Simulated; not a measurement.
# Monolayer H-MoTe2, strain +2 %: surface electronic structure, part 2 of 2

Wanted: the bands by layer, the work function or ionisation potential, and valence spectra of monolayer H-MoTe2, strain +2 %. Spin–orbit coupling is left out of the bands unless a step names it.

DFT, PBEsol, plane-wave PAW, scalar-relativistic; PAW set soft_1.

So far, gap on the k-mesh (eV): step 2 (the crystal that the slab is cut from) 0.737.

**4. Bands by layer**

The main run: bands along the zone's path, the projected DOS and the planar potential.

The input, input.yaml:

```yaml
crystal:
  lattice:
    - [3.5885640002, 0.0, 0.0]
    - [-1.7942820001, 3.1077875873, 0.0]
    - [0.0, 0.0, 18.6051888]
  atoms:
    - { symbol: Te, position: [0.6666666667, 0.3333333333, 0.5946861592] }
    - { symbol: Mo, position: [0.3333333333, 0.6666666667, 0.5] }
    - { symbol: Te, position: [0.6666666667, 0.3333333333, 0.4053138408] }
kpoints:
  mp_grid: { grid: [12, 12, 1] }
scf:
  occupations: { method: fermi_dirac, width: 0.02 }
  n_extra_bands: 8
hamiltonian:
  xc: pbesol
  pseudopotentials: { kind: paw, paw: { folder: soft_1 }, xc_functional: pbe }
output:
  forces: true
  write_potential: true
  volumetric_format: []
  dos:
    projected: true
    de: 0.05
    e_range: [-30, 12]
    method: { smearing: { sigma: 0.12, scheme: gaussian } }
  eigenstates:
    kpoints:
      - [0.33333333, 0.33333333, 0.0]
      - [0.31666667, 0.31666667, 0.0]
      - [0.3, 0.3, 0.0]
      - [0.28333333, 0.28333333, 0.0]
      - [0.26666667, 0.26666667, 0.0]
      - [0.25, 0.25, 0.0]
      # [... 40 more points ...]
      - [0.36666667, 0.26666667, 0.0]
      - [0.35, 0.3, 0.0]
    e_range: [-8.0, 6.0]
    unfold:
      supercell_matrix: [[1, 0, 0], [0, 1, 0], [0, 0, 1]]
      layers:
        axis: 3
        edges: [0.19032, 0.428985, 0.467751, 0.532249, 0.571014, 0.809679]
```

Command:

```bash
dft run input.yaml --threads 4 --pin off --max-ram 11264MiB --backend cpu --events-out ev --progress --plain --runs-dir out
```

Numbers of over 12 decimals in the logs are rounded to 6 here.

The program printed:

```text
[...]
Crystal: 3 atoms, lattice volume = 207.494 Å³
Basis set: ecut = 420 eV, 3969 PW (Γ), exchange–correlation on 48×48×250 points (8 copies of the dense FFT grid, shifted against one another)
Bands: 31, of which v1, the nominal top of the filled ones, is band 23 counted from 1 (22 counted from 0)
Symmetry: 12 space group operations
[...]
k-points: 19 of 144 (time reversal used)
[...]
SCF iter   1: F=—  HF=-18702.182625 eV  |F-HF|=—  |Δ(HF+E_count)|=         —  Δρ=3.17e-2  dr2=2.88e0  ethr=3.10e-3  ⟨swp⟩=10.9  Hψ=3455  notcnv=0
[...]
SCF iter   9: F=-18701.431025 eV  HF=-18701.431025 eV  |F-HF|=3.41e-9  |Δ(HF+E_count)|=   1.59e-7  Δρ=8.97e-7  dr2=2.53e-9  ethr=2.17e-10  ⟨swp⟩=20.3  Hψ=5063  notcnv=0
SCF 1 converged in 9 iterations: F = -18701.431025 eV  dr2 = 2.53e-9
[...]
SCF converged after 9 iterations
Free energy (F): -18701.431025 eV
[...]
Internal energy: -18701.431025 eV  (E = F + TS)
E sigma→0 (E₀):  -18701.431025 eV
Fermi energy:    1.619709 eV
[...]
--- Forces (eV/Å), atoms counted from 1 ---
  atom   1  Te     0.00000000     0.00000000     0.07622690
  atom   2  Mo     0.00000000    -0.00000000     0.00000000
  atom   3  Te     0.00000000     0.00000000    -0.07622690
  max |Σ_I F_I| component: 4.39e-17 eV/Å
--- Band table (eV; the first three rows and the last of 19) ---
  k-point 0: bands = [... 19 lower, -0.3000, 0.1845, 0.1845, 0.8942, 4.1674, 4.1674, 4.4878, 4.4878, ... 4 higher]
  k-point 1: bands = [... 19 lower, -0.5649, 0.0605, 0.3767, 0.8710, 3.8007, 3.9736, 4.2608, 4.2866, ... 4 higher]
  k-point 2: bands = [... 19 lower, -0.3501, -0.2436, 0.4420, 0.7468, 3.1984, 3.3415, 3.8187, 4.4710, ... 4 higher]
  k-point 18: bands = [... 19 lower, -1.7756, -1.6281, -0.4156, 1.1364, 2.1029, 3.2186, 3.6591, 5.2045, ... 4 higher]
```

It took 14 s on 4 threads of Intel Xeon at 2.70GHz, shared host; peak memory 0.62 GiB.

Numbers from this step:

```yaml
free_energy: -18701.4310 eV
fermi_energy: 1.620 eV
gap_on_the_k_mesh: 0.9666 eV
share_of_occupied_states_in_no_projected_shell: 0.0112 of the occupied states in the window
upper_vacuum_level_less_the_lowest_empty_level_kohn_sham_affinity: 4.096 eV
```

A(k,E), total over k along the path and E. Zero: valence-band maximum.

Values in eV⁻¹, 12 rows by 16 columns, each cell a mean:
```
0.95 0.98 0.95 0.91 0.79 0.42 1.25 0.63 0.57 0.92 0.98 1.36 2.47 1.89 1.06 0.96
0.87 0.27 0.24 0.23 0.96 3.14 2.89 3.39 2.06 0.78 1.00 0.87 0.43 0.84 0.78 0.90
1.24 2.09 2.40 2.55 2.29 0.59 0.11 0.17 1.42 2.28 1.89 1.65 1.33 1.43 1.48 1.20
0.99 0.72 0.50 0.39 0.13 0.09 0.08 0.08 0.10 0.15 0.22 0.43 0.69 0.65 0.90 1.00
0.99 0.96 0.81 0.63 1.16 1.13 1.04 1.05 1.04 0.42 0.20 0.57 1.00 0.97 0.99 0.99
0.45 0.98 1.23 1.95 1.73 2.04 2.65 2.26 2.25 2.71 2.80 2.32 1.85 1.56 0.82 0.41
0.76 0.38 1.07 1.28 2.10 2.72 2.32 2.62 2.17 1.13 1.09 1.10 1.10 1.09 1.04 0.79
2.19 2.70 2.12 2.09 1.13 0.16 0.09 0.10 0.61 1.68 1.02 0.88 1.06 1.36 2.15 2.16
1.96 1.20 1.49 1.12 0.55 0.10 0.07 0.08 0.25 1.00 1.63 1.20 0.85 0.80 0.81 1.86
0.84 0.96 0.37 0.10 0.48 0.92 0.94 0.93 0.79 0.20 0.46 1.01 1.14 1.21 1.29 0.93
0.04 0.04 0.03 0.02 0.03 0.03 0.04 0.04 0.03 0.02 0.03 0.08 0.22 0.14 0.06 0.04
0.02 0.02 0.01 0.01 0.01 0.01 0.01 0.01 0.01 0.01 0.01 0.02 0.02 0.02 0.02 0.02
```
Columns: k along the path (Å⁻¹) from 0 to 2.76; rows upwards: E (eV) from -7.22 to 4.22.

A(k,E), top over k along the path and E. Zero: valence-band maximum.

Values in eV⁻¹, 12 rows by 16 columns, each cell a mean:
```
0.14 0.16 0.20 0.22 0.21 0.12 0.39 0.19 0.16 0.25 0.26 0.35 0.61 0.44 0.18 0.14
0.09 0.05 0.05 0.05 0.26 0.91 0.88 1.01 0.58 0.18 0.19 0.17 0.08 0.20 0.16 0.09
0.23 0.29 0.34 0.47 0.53 0.15 0.03 0.05 0.35 0.49 0.32 0.18 0.08 0.09 0.17 0.23
0.04 0.05 0.07 0.08 0.03 0.02 0.02 0.02 0.02 0.03 0.04 0.05 0.05 0.04 0.04 0.04
0.08 0.09 0.10 0.12 0.23 0.19 0.17 0.17 0.18 0.07 0.04 0.13 0.24 0.16 0.10 0.08
0.11 0.26 0.33 0.43 0.34 0.35 0.42 0.36 0.43 0.55 0.56 0.48 0.40 0.40 0.21 0.10
0.19 0.10 0.26 0.26 0.37 0.38 0.27 0.35 0.34 0.18 0.19 0.20 0.21 0.26 0.29 0.20
0.66 0.75 0.53 0.48 0.20 0.02 0.01 0.01 0.10 0.37 0.26 0.20 0.22 0.29 0.57 0.66
0.55 0.32 0.37 0.24 0.12 0.02 0.01 0.02 0.05 0.22 0.41 0.36 0.27 0.24 0.22 0.52
0.22 0.26 0.09 0.02 0.11 0.20 0.21 0.21 0.18 0.04 0.11 0.28 0.34 0.36 0.37 0.25
0.01 0.01 0.01 0.01 0.01 0.01 0.01 0.01 0.01 0.01 0.01 0.02 0.06 0.04 0.02 0.01
0.00 0.00 0.00 0.00 0.00 0.00 0.00 0.00 0.00 0.00 0.00 0.00 0.01 0.01 0.01 0.00
```
Columns: k along the path (Å⁻¹) from 0 to 2.76; rows upwards: E (eV) from -7.22 to 4.22.

A(k,E), middle over k along the path and E. Zero: valence-band maximum.

Ten even steps from '_' (0.00 eV⁻¹) to '@' (2.05 eV⁻¹), each cell a mean:
```
--::::..________________________________....----::....::::--
______..::::::::....__::--::........::....::----==::::______
__________________::====--====--..____..::::______::..______
++++--::....__..--==::______::==--==--::____________::++**++
::--++++==++**##++..____________========--::----==++++--::::
..::==**##++--..__________________..::--++########**++==..__
==--..________________________________________________..--==
....____________________________________________________....
==++====::..__....::::::::::::::..__________....::--========
______..::====--::..::======::..::--==****++====::__________
__......____..----------------==++====::::......::::....____
....______......==++%%@@@@@@%%++::::::..____________..__....
______......::::--==--..__..::==--____..::::::::::......____
--------::....::::______________::--..______________..::::--
__......::--::..__________________..::--::::------::::::..__
..____......::..____________________..__..________________..
..::::........::::::__________..::::..::..____________......
____________________::::::::::..__________..________________
____________________________________________________________
____________________________________________________________
____________________________________________________________
____________________________________________________________
```
Columns: k along the path (Å⁻¹) from 0 to 2.76; rows upwards: E (eV) from -7.22 to 4.22.

Peaks of A(k,E) at the labelled points: for each region the eleven nearest the zero at most, each over 6 % of that point's highest, and the highest may be left out; weight and spread sum the levels within three half widths or 0.3 eV, so near peaks share levels. Peaks of the spectral function, the first 40 of 84 rows:

```tsv
point	weight on	E (eV)	A (1/eV)	weight near the peak	rms spread of levels (eV)
K	total	-4.4	4.859	2	0.08
K	total	-4.24	4.891	2	0.08
K	total	-3.72	4.162	1	0
K	total	-2.9	4.99	2	0.074
K	total	-2.78	4.995	2	0.074
K	total	-1.56	4.029	1	0
K	total	0	4.034	1	0
K	total	0.96	4.046	1	0
K	total	2.08	4.15	1	0
K	total	2.52	4.143	1	0
K	total	4.06	4.029	1	0
K	top	-4.4	1.24	0.551	0.08
K	top	-4.24	1.446	0.551	0.08
K	top	-3.72	1.156	0.277	0
K	top	-2.9	1.36	0.627	0.072
K	top	-2.78	1.768	0.627	0.072
K	top	-1.56	0.98	0.243	0
K	top	0	0.319	0.078	0
K	top	0.96	0.119	0.027	0
K	top	2.08	0.914	0.226	0
K	top	2.52	0.374	0.085	0
K	top	4.06	0.555	0.136	0
K	middle	-4.4	0.75	0.241	0.073
K	middle	-3.72	0.715	0.172	0
K	middle	-2.92	1.515	0.403	0.04
K	middle	-1.56	0.992	0.245	0
K	middle	0	2.888	0.72	0
K	middle	0.96	2.582	0.64	0
K	middle	2.08	1.583	0.37	0
K	middle	2.52	2.755	0.676	0
K	middle	4.06	1.589	0.394	0
Γ	total	-4.86	3.969	1	0
Γ	total	-1.78	8.26	2	0
Γ	total	-1.44	4.634	1	0
Γ	total	-0.96	8.172	2	0
Γ	total	-0.24	4.111	1	0
Γ	total	3.02	8.369	2	0
Γ	total	3.34	8.418	2	0
Γ	top	-4.86	0.887	0.224	0
Γ	top	-1.78	0.681	0.151	0
```

The DOS has structure finer than the step of the table below, so its rows give means over 1 eV, whole bins alone (the curve runs from -14.2 to 5.76 eV). Peaks (eV: height): total -3.2: 5.39, -1.3: 6.09, 1.7: 5.12, 2.3: 5.38; Te 5p -4.2: 2.76, -3.2: 3.27, -1.3: 3.43, 3.6: 2.41; Mo 4d -1.3: 2.37, -0.4: 2.42, 1.5: 3.48, 2.3: 2.60; Te 5s -10.6: 2.78, -3.3: 0.370; Mo 5s -11.8: 0.220, -3.3: 0.251, 4.4: 0.395, 5.0: 0.451.

* holds the states left over by the projection beside any projected weight of its own. DOS against E, zero at the valence-band maximum; means over each step; values in states/eV/cell:

```tsv
E (eV)	total	Te 5p	Mo 4d	Te 5s	Mo 5s	Mo 5p*	Te 4d
-13	0.0232	3.2e-4	5.9e-5	0.0142	0.00860	1.2e-5	3.2e-7
-12	0.612	0.0240	0.00697	0.410	0.169	0.00252	3.1e-5
-11	2.21	0.0956	0.132	1.86	0.112	0.0184	2.4e-4
-10	1.15	0.0183	0.152	0.972	0.00280	0.00402	9.4e-5
-9	0	0	0	0	0	0	0
-8	0	0	0	0	0	0	0
-7	0	0	0	0	0	0	0
-6	6.6e-4	4.8e-4	8.1e-5	1.2e-5	8.2e-5	8.8e-6	1.6e-7
-5	1.11	0.744	0.208	0.0320	0.104	0.0160	5.3e-4
-4	2.18	1.45	0.595	0.0527	0.0494	0.0317	9.9e-4
-3	3.10	1.93	0.868	0.159	0.0948	0.0544	0.00156
-2	2.47	1.21	1.18	0.0293	0.0142	0.0355	0.00165
-1	3.81	2.13	1.51	0.0746	0.0194	0.0779	0.00154
0	1.33	0.404	0.876	0.0111	0.0109	0.0269	5.2e-4
1	1.13	0.244	0.829	0.00484	0.0291	0.0218	3.2e-4
2	3.70	1.30	2.12	0.0873	0.0440	0.143	0.00162
3	1.76	0.981	0.639	0.0466	0.00196	0.0932	7.4e-4
4	1.75	0.752	0.580	0.0613	0.140	0.219	6.8e-4
5	1.51	0.0892	0.0317	0.0173	0.239	1.13	3.2e-4
```

This run's widths, added to any smearing of the DOS itself: Gaussian 0.1 eV, Lorentzian 0.2 eV. Intensity against binding energy, zero at the valence-band maximum; values in % of the maximum within 13 eV:

```tsv
binding energy (eV)	21.2 eV	60 eV	1486.7 eV	5414.7 eV	8047.8 eV
-1	1.93	2.01	1.79	1.00	0.768
0	26.5	29.0	21.8	9.17	6.54
1	64.1	62.5	65.1	42.3	33.0
2	59.7	60.6	56.9	33.3	25.6
3	49.3	48.3	55.2	40.2	32.6
4	40.8	38.3	44.5	31.8	25.2
5	18.4	16.7	22.6	18.2	14.8
6	1.42	1.42	1.73	1.35	1.13
7	0.648	0.747	0.919	0.794	0.699
8	0.433	0.654	0.874	0.887	0.831
9	0.441	1.06	1.57	1.84	1.81
10	4.71	16.3	24.6	30.5	30.4
11	5.99	32.9	56.5	74.0	74.0
12	-	8.26	15.1	20.2	20.2
13	-	0.784	1.32	1.69	1.68
14	-	0.314	0.490	0.593	0.583
```

Maxima picked by a test of local sharpness, so broad peaks and shoulders can be missing; peaks within 0.45 eV of a curve's cut are left out. Valence peaks, by row:

```tsv
photon energy (eV)	binding energy (eV)	height (% of the maximum within 13 eV)	main shell	its share (%)
21.2	10.37	12.22	Mo 4d	88.05
21.2	4.267	63.7	Mo 4d	51.31
21.2	3.267	68.8	Mo 4d	51.73
21.2	2.467	70.48	Mo 4d	66.64
21.2	1.317	100	Mo 4d	62.97
21.2	0.5167	95.04	Mo 4d	75.76
60	10.57	47.71	Te 5s	74.85
60	4.267	59.82	Mo 4d	63.79
60	3.267	67.69	Mo 4d	61.37
60	2.417	71.54	Mo 4d	78.25
60	1.317	99.31	Mo 4d	74.02
60	0.5167	100	Mo 4d	84.05
1487	10.62	77.83	Te 5s	88.83
1487	4.267	69.9	Te 5p	63.22
1487	3.267	80.73	Te 5p	58.47
1487	2.567	68.64	Te 5p	53.98
1487	1.317	100	Te 5p	52.74
1487	0.5667	85.03	Mo 4d	56.29
5415	10.62	100	Te 5s	96.13
5415	4.267	50.27	Te 5p	83.21
5415	3.267	61.48	Te 5p	72.68
5415	2.667	44.38	Te 5p	82.22
5415	1.317	63.34	Te 5p	78.82
5415	0.6167	45.85	Te 5p	75.64
8048	10.62	100	Te 5s	97.13
8048	4.267	40.02	Te 5p	84.62
8048	3.267	50.52	Te 5p	71.59
8048	2.667	34.91	Te 5p	84.61
8048	1.317	49.47	Te 5p	81.69
8048	0.6167	34.7	Te 5p	80.91
```

From the valence-band maximum. Table of planar mean, electrostatic potential by z:

```tsv
z (Å)	planar mean, electrostatic potential (eV)
0.0	5.06
0.5	5.06
1.0	5.06
1.5	5.06
2.0	5.06
2.5	5.06
3.0	5.06
3.5	5.06
4.0	5.06
4.5	5.05
5.0	5.01
5.5	4.85
6.0	4.18
6.5	1.46
7.0	-5.76
7.5	-5.83
8.0	-7.05
8.5	-5.08
9.0	-11.1
9.5	-12.2
10.0	-5.85
10.5	-6.80
11.0	-5.86
11.5	-6.23
12.0	0.111
12.5	3.90
13.0	4.77
13.5	4.99
14.0	5.05
14.5	5.06
15.0	5.06
15.5	5.06
16.0	5.06
16.5	5.06
17.0	5.06
17.5	5.06
18.0	5.06
```

Shapes are the site's partial DOS without matrix elements, which overweights lines from ligand s bands. The intensity, Mo L-beta2 by emission energy less the core level's binding energy, zero at the valence-band maximum; read off at these points:

```tsv
emission energy less the core level's binding energy (eV)	intensity, Mo L-beta2 (% of the unpolarised maximum)
-14.00	1.85
-13.50	2.21
-13.00	2.75
-12.50	3.62
-12.00	5.04
-11.50	7.28
-11.00	10.1
-10.50	11.7
-10.00	10.6
-9.50	8.13
-9.00	6.58
-8.50	6.10
-8.00	6.34
-7.50	7.17
-7.00	8.64
-6.50	11.1
-6.00	15.2
-5.50	22.1
-5.00	32.8
-4.50	45.0
-4.00	54.8
-3.50	64.1
-3.00	75.2
-2.50	86.1
-2.00	94.4
-1.50	99.3
-1.24	100.0
-1.00	99.0
-0.50	89.7
0.00	67.9
0.50	43.6
1.00	27.5
```

Shapes are the site's partial DOS without matrix elements, which overweights lines from ligand s bands. Emission peaks, by row:

```tsv
line	energy (eV)	height (%)
Mo L-beta2	-10.47	11.76
Mo L-beta2	-1.267	100
```

The spectra weight each projected shell by its atomic cross section (Dirac–Hartree–Slater) and angular factor, for unpolarised light with the analyser at 90° from the beam. Broadening, on top of any smearing of the DOS itself: a Gaussian of 0.1 eV and a Lorentzian of 0.2 eV plus 0 times the binding energy (full widths), Fermi edge at 77 K. Each atom is damped by exp[−depth/(λ cos θ)], θ = 60° from the normal, λ from the universal curve. Curves are cut 10 eV under the photon energy, above any shell that the free atom's threshold puts out of reach, or at the lower edge of the window: 11.2 eV at 21.2 eV, 14.3 eV at 60 eV, 14.3 eV at 1486.7 eV, 14.3 eV at 5414.7 eV and 14.3 eV at 8047.8 eV. A star in tables and legends marks shells that hold the states left over by the projection (1.1 % of the filled ones), a stand-in for orbitals that the files don't project on. Dipole terms alone, which is rough above 3 keV; no background, satellites or final-state effects.

Share of each shell in the spectrum's area (%), by photon energy:

```tsv
shell	21.2 eV	60 eV	1486.7 eV	5414.7 eV	8047.8 eV
Te 5s	0.2	14.9	25.4	43.5	50.3
Te 5p	36.4	19.8	39.9	46.5	43.1
Mo 5s	0.0	0.7	1.0	1.7	1.9
Mo 4d	63.2	63.7	33.3	8.0	4.5
```

Cross sections used, in Mb an electron:

```tsv
shell	21.2 eV	60 eV	1486.7 eV	5414.7 eV	8047.8 eV
Te 5s	0.034	0.061	8.4e-4	7.4e-5	3.3e-5
Te 5p	1.4	0.050	6.2e-4	3.9e-5	1.4e-5
Mo 5s	0.022	0.023	2.2e-4	1.8e-5	7.6e-6
Mo 4d	5.0	0.24	8.4e-4	1.1e-5	2.5e-6
```

Regions along c: top from 10.6 to 15.1 Å, middle from 8.7 to 9.9 Å.

States with weight above 0.08 nearest the zero at K of the zone, within the window kept, -5.3 to 4.2 eV (levels that the program groups as degenerate share a row):

```tsv
E (eV)	weight, total	weight, top	weight, middle
-4.24	1.00	0.31	0.07
-3.71	1.00	0.28	0.17
-2.91	1.00	0.24	0.37
-2.77	1.00	0.39	0.03
-1.55	1.00	0.24	0.24
0.00	1.00	0.08	0.72
0.97	1.00	0.03	0.64
2.08	1.00	0.23	0.37
2.52	1.00	0.09	0.68
4.07	1.00	0.14	0.39
```

States with weight above 0.08 nearest the zero at Γ of the zone, within the window kept, -5.3 to 4.2 eV (levels that the program groups as degenerate share a row):

```tsv
E (eV)	weight, total	weight, top	weight, middle
-4.86	1.00	0.22	0.38
-1.78	2.00	0.15	1.26
-1.44	1.00	0.32	0.07
-0.95	2.00	0.21	0.80
-0.24	1.00	0.16	0.33
3.03	2.00	0.61	0.32
3.35	2.00	0.63	0.49
```

States with weight above 0.08 nearest the zero at M of the zone, within the window kept, -5.3 to 4.2 eV (levels that the program groups as degenerate share a row):

```tsv
E (eV)	weight, total	weight, top	weight, middle
-3.29	1.00	0.21	0.40
-2.33	1.00	0.17	0.29
-1.42	1.00	0.28	0.20
-0.67	1.00	0.14	0.44
-0.42	1.00	0.28	0.18
1.34	1.00	0.06	0.77
1.71	1.00	0.05	0.67
3.38	1.00	0.20	0.30
3.78	1.00	0.27	0.31
4.01	1.00	0.27	0.27
```

The largest force component on a free atom is 0.076 eV/Å. The relaxation held a dispersion term that this run leaves out, so the two needn't agree; the term doesn't enter the levels.

**5. What came out**

| Item | Value |
| --- | --- |
| ionisation potential | 5.06 eV |
| electron affinity (Kohn–Sham) | 4.10 eV |

In words: The valence top of monolayer H-MoTe2, strain +2 % lies 5.06 eV below the vacuum and the lowest empty level 4.10 eV. The gap on the path is direct at K. The scalar-relativistic gap is 0.23 eV wider than in the crystal as given, the usual direction, since the bands that disperse along the stacking narrow in few sheets; relaxation of the sheet may add to it. At 21.2 eV the valence spectrum has its highest listed peaks within 10.8 eV at 0.5 eV (Mo 4d), 1.3 eV (Mo 4d), 2.5 eV (Mo 4d), 3.3 eV (Mo 4d) and 4.3 eV (Mo 4d). At 1486.7 eV the valence spectrum has its highest listed peaks within 13 eV at 0.6 eV (Mo 4d), 1.3 eV (Te 5p), 3.3 eV (Te 5p), 4.3 eV (Te 5p) and 10.6 eV (Te 5s). The shell named is the one with most of the intensity, cross sections included, not always the one with most states there. In the main run, from 1486.7 eV towards hard X-rays the Te 5s share grows by 25 points, as its cross section falls more slowly with photon energy than those of the shells it gains on. The strain counts from the parent's lattice, not from this functional's own. Spin–orbit coupling is left out, which matters for the heavy atoms here. The affinity uses the Kohn–Sham gap, which is too small, so the true affinity is lower and the true ionisation potential usually higher.

[Logs are printed without paths, hosts, clocks, repeated set-up lines and the standing remarks that a program may print on its own settings, such as how far it seeks lower states.]

[Hosts, paths, dates, database ids (printed as entryN), source tags and the programs' standing remarks are cut or masked in the printed files.]

[Maps of the electrostatic potential energy from the program leave out the sawtooth potential of an applied field or a dipole correction, so their vacuum need not be flat; work functions include it.]
